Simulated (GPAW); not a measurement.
# Dielectric function and optical constants of PbO2 (Plattnerite)

Aim: the dielectric function of PbO2 (Plattnerite), and the optical constants that follow from it.

Main program and level: GPAW 26.7.0; DFT, PBE, plane-wave PAW (GPAW data sets), scalar-relativistic, RPA, optical limit.

### Step 1. The structure

Symmetry: P4_2/mnm, No. 136, tetragonal system. Conventional cell: a = 4.958 Å, b = 4.958 Å, c = 3.388 Å, α = 90.00°, β = 90.00°, γ = 90.00°. Pb has 6 O at 2.15 to 2.17 Å nearest. Nearest to O lie 3 Pb at 2.15 to 2.17 Å. Farther neighbours and most contacts between anions are not listed.

### Step 2. Ground state

First the ground state: is it a metal or has it a gap?

This step: DFT, PBE, plane-wave PAW (GPAW data sets), scalar-relativistic, ground state (GPAW 26.7.0).

gs.py

```python
from ase import Atoms
from ase.dft.bandgap import bandgap
from gpaw import GPAW, PW, FermiDirac

atoms = Atoms(['Pb', 'Pb', 'O', 'O', 'O', 'O'],
              cell=[[4.95770000, 0.00000000, 0.00000000],
                    [0.00000000, 4.95770000, 0.00000000],
                    [0.00000000, 0.00000000, 3.38790000]],
              scaled_positions=[[0.50000000, 0.50000000, 0.50000000],
                                [0.00000000, 0.00000000, 0.00000000],
                                [0.80720000, 0.19280000, 0.50000000],
                                [0.69280000, 0.69280000, 0.00000000],
                                [0.19280000, 0.80720000, 0.50000000],
                                [0.30720000, 0.30720000, 0.00000000]],
              pbc=[True, True, True])
atoms.calc = GPAW(mode=PW(400), xc='PBE', kpts={'size': (5, 5, 7), 'gamma': True},
                  occupations=FermiDirac(0.05), maxiter=150, txt='gs.txt')
print('energy (eV)', atoms.get_potential_energy())
print('Fermi level (eV)', atoms.calc.get_fermi_level())
print('valence electrons', atoms.calc.get_number_of_electrons())
print('gap (eV)', bandgap(atoms.calc, output=None)[0])
print('direct gap (eV)', bandgap(atoms.calc, direct=True, output=None)[0])
atoms.calc.write('gs.gpw')
```

Launch:

```bash
> OMP_NUM_THREADS=1 python gs.py
```

Numbers of over 12 decimals in the logs are rounded to 6 here.

Output:

```text
__  _  _
 | _ |_)|_||  |
 |__||  | ||/\| - 26.7.0

Versions:
  Python: 3.12.14
  ASE:    3.29.0
  Numpy:  2.5.5
  Scipy:  1.18.1
  Libxc:  7.0.0

Input parameters:
  mode=PW(ecut=400.0),
  kpts=MonkhorstPack(size=(5, 5, 7), gamma=True),
  maxiter=150,
  occupations=Occupations(name='fermi-dirac', width=0.05, fixmagmom=False),
  xc=XC(name='PBE')

Diagonalizing LCAO Hamiltonian
Converting LCAO to pw mode
    .-----------.
   /|           |
  / |           |
 *  | O  Pb     |
 |  .------O----.
 | /       O   /
 |/   O       /
 Pb----------*

Atoms  # Å, Bohr magnetons
|   | symbol |        x |        y |        z |    initial magnetic moments |
| 0 |     Pb | 2.478850 | 2.478850 | 1.693950 | ( 0.0000,  0.0000,  0.0000) |
| 1 |     Pb | 0.000000 | 0.000000 | 0.000000 | ( 0.0000,  0.0000,  0.0000) |
| 2 |      O | 4.001855 | 0.955845 | 1.693950 | ( 0.0000,  0.0000,  0.0000) |
| 3 |      O | 3.434695 | 3.434695 | 0.000000 | ( 0.0000,  0.0000,  0.0000) |
| 4 |      O | 0.955845 | 4.001855 | 1.693950 | ( 0.0000,  0.0000,  0.0000) |
| 5 |      O | 1.523005 | 1.523005 | 0.000000 | ( 0.0000,  0.0000,  0.0000) |

Unit cell  # Å
| periodic |        x |        y |        z |  lengths |    angles |
|      yes | 4.957700 | 0.000000 | 0.000000 | 4.957700 | 90.000000 |
|      yes | 0.000000 | 4.957700 | 0.000000 | 4.957700 | 90.000000 |
|      yes | 0.000000 | 0.000000 | 3.387900 | 3.387900 | 90.000000 |

Number of symmetries: 8
Symmetry operations  # r_c * U_cc + t_c -> r_c
|   | kind |            matrix            |
| 0 |  E   |  1, 0, 0,  0, 1, 0,  0, 0, 1 |
| 1 |  σ   |  1, 0, 0,  0, 1, 0,  0, 0,-1 |
| 2 |  σ   |  0, 1, 0,  1, 0, 0,  0, 0, 1 |
| 3 |  C2  |  0, 1, 0,  1, 0, 0,  0, 0,-1 |
| 4 |  σ   |  0,-1, 0, -1, 0, 0,  0, 0, 1 |
| 5 |  C2  |  0,-1, 0, -1, 0, 0,  0, 0,-1 |
| 6 |  C2  | -1, 0, 0,  0,-1, 0,  0, 0, 1 |
| 7 |  i   | -1, 0, 0,  0,-1, 0,  0, 0,-1 |

BZ-sampling:
  Number of BZ points: 175
  Number of IBZ points: 36

  Monkhorst-Pack size: [5, 5, 7]
  Monkhorst-Pack shift: [0, 0, 0]

K-points  # in reciprocal-cell coordinates
|     |                                coordinates |     weight |
|   0 | (  0.00000000,   0.00000000,   0.00000000) | 0.00571429 |
|   1 | (  0.00000000,   0.00000000,   0.14285714) | 0.01142857 |
|   2 | (  0.00000000,   0.00000000,   0.28571429) | 0.01142857 |
|   3 | (  0.00000000,   0.00000000,   0.42857143) | 0.01142857 |
|   4 | (  0.20000000,  -0.20000000,   0.00000000) | 0.01142857 |
|   5 | (  0.20000000,  -0.20000000,   0.14285714) | 0.02285714 |
|   6 | (  0.20000000,  -0.20000000,   0.28571429) | 0.02285714 |
|   7 | (  0.20000000,  -0.20000000,   0.42857143) | 0.02285714 |
|   8 | (  0.20000000,   0.00000000,   0.00000000) | 0.02285714 |
|   9 | (  0.20000000,   0.00000000,   0.14285714) | 0.04571429 |
| ... |                                            |            |
|  35 | (  0.40000000,   0.40000000,   0.42857143) | 0.02285714 |

Plane wave coefficients: 1535
Cutoff: 400.0 eV

Spin-components: 1 (collinear spins)
Bands:           34
Projectors:      32
Spin-degeneracy: 2
Datatype:        complex128

Parallelization:
  kpt:    1
  domain: 1
  band:   1

Density:
  Valence electrons: 52.0
  Components: 1
  Grid points: [24 24 16]
  Charge: 0.0  # |e|

Potential:
  Grid points: [24 24 16]

species:
  Pb:
    name:    Lead
    id:
    Z:       82.0
    valence: 14
    core:    68
    charge:  0.0  # [|e|]
    compensation charges:
      type: gauss
      rc: 0.38  # [Å]
      lmax: 2
    cutoffs:
      filter: 2.36  # [Å]
      core: 2.43  # [Å]
    projectors
    | kind |    occ | energy [eV] | rcut [Å] |
    |   6s |  2.000 |     -11.969 |    1.259 |
    |   6p |  2.000 |      -3.506 |    1.275 |
    |   5d | 10.000 |     -21.211 |    1.217 |
    |    s |        |      15.243 |    1.259 |
    |    p |        |      23.705 |    1.275 |
    |    d |        |       6.001 |    1.217 |

    Using partial waves for Pb as LCAO basis

  O:
    name:    Oxygen
    id:
    Z:       8.0
    valence: 6
    core:    2
    charge:  0.0  # [|e|]
    compensation charges:
      type: gauss
      rc: 0.21  # [Å]
      lmax: 2
    cutoffs:
      filter: 1.17  # [Å]
      core: 0.83  # [Å]
    projectors
    | kind |    occ | energy [eV] | rcut [Å] |
    |   2s |  2.000 |     -23.961 |    0.688 |
    |   2p |  4.000 |      -9.029 |    0.598 |
    |    s |        |       3.251 |    0.688 |
    |    p |        |      18.182 |    0.598 |
    |    d |        |       0.000 |    0.619 |

    Using partial waves for O as LCAO basis

Reference energy: -1142712.335933  # eV

eigensolver:
  PPCG
  Converge bands: occupied
  niter=2

density mixing:
  MSR1-Mixer
  Pratt-step length: 0.05
  Maximum mixing coefficient: 0.75
  Old densities: 10
  SVD Regularization: 0.005
  Good broyden scale: 1.0
  Trust region scale: 1.0
  Backstep threshold: 4.0
  History deletion threshold: 6.0
  Fourier metric: weight=20.0, sigma=0.015

occupation numbers:
  Fermi-Dirac:
    width: 0.0500  # eV

poisson solver:
  ecut: 3200.0  # eV

xc functional:
  name: PBE with 2 nearest neighbor stencil

convergence criteria:
- Maximum [total energy] change in last 3 cyles: 0.0005 eV / valence electron
- Maximum integral of absolute [dens]ity change: 0.0001 electrons / valence electron
- Maximum integral of absolute [eigenst]ate change: 4e-08 eV^2 / valence electron
maximum number of iterations: 150

SCF iterations
|iter     |      energy | eigst |  dens |
|iter:   1||  -29.863378 | +0.24 |       |
|iter:   2||  -28.812845 | -1.31 | -0.91 |
|iter:   3||  -25.889664 | -0.53 | -0.97 |
|iter:   4||  -25.841145 | -2.65 | -1.46 |
|iter:   5||  -25.841090 | -3.23 | -1.84 |
|iter:   6||  -25.841697c| -4.64 | -2.88 |
|iter:   7||  -25.841880c| -4.96 | -3.24 |
|iter:   8||  -25.841820c| -5.16 | -3.41 |
|iter:   9||  -25.841822c| -6.74 | -4.13c|
|iter:  10||  -25.841822c| -7.77c| -4.70c|

Converged in 10 steps
SCF loop duration: 33.809 s (3.381 s/step)
Energy contributions relative to reference atoms: (reference = -1142712.335933)

Energy contributions:
  Kinetic:          46.483489
  Coulomb:         -31.863293
  Zero:             -0.786747
  External:          0.000000
  Xc:              -39.674241
  Entropy:          -0.002061
  Spinorbit:         0.000000
  ----------------------------
  Free energy:     -25.842852
  Extrapolated:    -25.841822

dipole moment: (-20.163948, -20.163948, -33.003621)  # |e|*Ang

Fermi level: 5.333
Eigenvalues  # (at kpt = [0.000, 0.000, 0.000])
| band index |      eig [eV] | occ [0-2] |
|          0 |       -13.396 |     2.000 |
|        ... |               |           |
|         19 |         3.397 |     2.000 |
|         20 |         3.472 |     2.000 |
|         21 |         4.622 |     2.000 |
|         22 |         4.622 |     2.000 |
|         23 |         4.637 |     2.000 |
|         24 |         4.637 |     2.000 |
|         25 |         4.637 |     2.000 |
|         26 |         5.319 |     1.144 |
|         27 |         9.711 |     0.000 |
|         28 |        11.114 |     0.000 |
|         29 |        11.114 |     0.000 |
|         30 |        14.950 |     0.000 |
|         31 |        15.257 |     0.000 |
|         32 |        16.510 |     0.000 |
|         33 |        19.164 |     0.000 |

No gap
No difference between direct/indirect transitions

--- standard output ---
energy (eV) -25.841822
Fermi level (eV) 5.333412
valence electrons 52.0
gap (eV) 0.0
direct gap (eV) 0.0
```

The job ended after 37 s (1 thread of Arm Neoverse V1, shared host; peak memory 0.18 GiB).

Numbers from this step:

```
energy       : -25.84 eV
Fermi energy : 5.333 eV
electrons    : 52
```

There are states at the Fermi level within the smearing, so the occupations stay smeared and the carriers get a Drude term.

### Step 3. Bands for the response

At the fixed density, many empty bands are solved on the mesh of the response, since the spectrum sums over them.

This step: DFT, PBE, plane-wave PAW (GPAW data sets), scalar-relativistic, bands at fixed density (GPAW 26.7.0).

nscf.py

```python
from ase.dft.bandgap import bandgap
from gpaw import GPAW, FermiDirac

calc = GPAW('gs.gpw').fixed_density(kpts={'size': (8, 8, 10), 'gamma': True}, nbands=66, convergence={'bands': 60},
                                    occupations=FermiDirac(0.05), txt='nscf.txt')
print('gap (eV)', bandgap(calc, output=None)[0])
print('direct gap (eV)', bandgap(calc, direct=True, output=None)[0])
calc.write('full.gpw', mode='all')
```

Launch:

```bash
> OMP_NUM_THREADS=1 python nscf.py
```

Output:

```text
Diagonalizing LCAO Hamiltonian
Converting LCAO to pw mode
convergence criteria:
- Maximum integral of absolute [eigenst]ate change: 4e-08 eV^2 / valence electron
maximum number of iterations: 150

SCF iterations
|iter     |      energy | eigst |  dens |
|iter:   1||             | +3.08 |       |
|iter:   2||             | +1.96 |       |
|iter:   3||             | +0.94 |       |
|iter:   4||             | -0.05 |       |
|iter:   5||             | -0.69 |       |
|iter:   6||             | -1.34 |       |
|iter:   7||             | -1.86 |       |
|iter:   8||             | -2.48 |       |
|iter:   9||             | -3.01 |       |
|iter:  10||             | -3.60 |       |
|iter:  11||             | -4.08 |       |
|iter:  12||             | -4.63 |       |
|iter:  13||             | -5.06 |       |
|iter:  14||             | -5.57 |       |
|iter:  15||             | -5.95 |       |
|iter:  16||             | -6.31 |       |
|iter:  17||             | -6.95 |       |
|iter:  18||             | -7.42c|       |
SCF steps: 18
  __  _  _
 | _ |_)|_||  |
 |__||  | ||/\| - 26.7.0

Versions:
  Python: 3.12.14
  ASE:    3.29.0
  Numpy:  2.5.5
  Scipy:  1.18.1
  Libxc:  7.0.0

Input parameters:
  mode=PW(ecut=400.0),
  convergence={'bands': 60},
  gpts=array([24, 24, 16]),
  kpts=MonkhorstPack(size=(8, 8, 10), gamma=True),
  maxiter=150,
  nbands=66,
  occupations=Occupations(name='fermi-dirac', width=0.05, fixmagmom=False),
  parallel={},
  xc=XC(name='PBE')

--- standard output ---
gap (eV) 0.0
direct gap (eV) 0.0
```

Run time: 6.4 min. Hardware: 1 thread; peak memory 0.41 GiB.

(Continued in part 2 of 2.)

[Machine, clock and banner lines and Python warnings are left out of the logs.]

[Logs are printed without paths, hosts, clocks, repeated set-up lines and the standing remarks that a program may print on its own settings, such as how far it seeks lower states.]

[Hosts, paths, dates, database ids (printed as entryN), source tags and the programs' standing remarks are cut or masked in the printed files.]
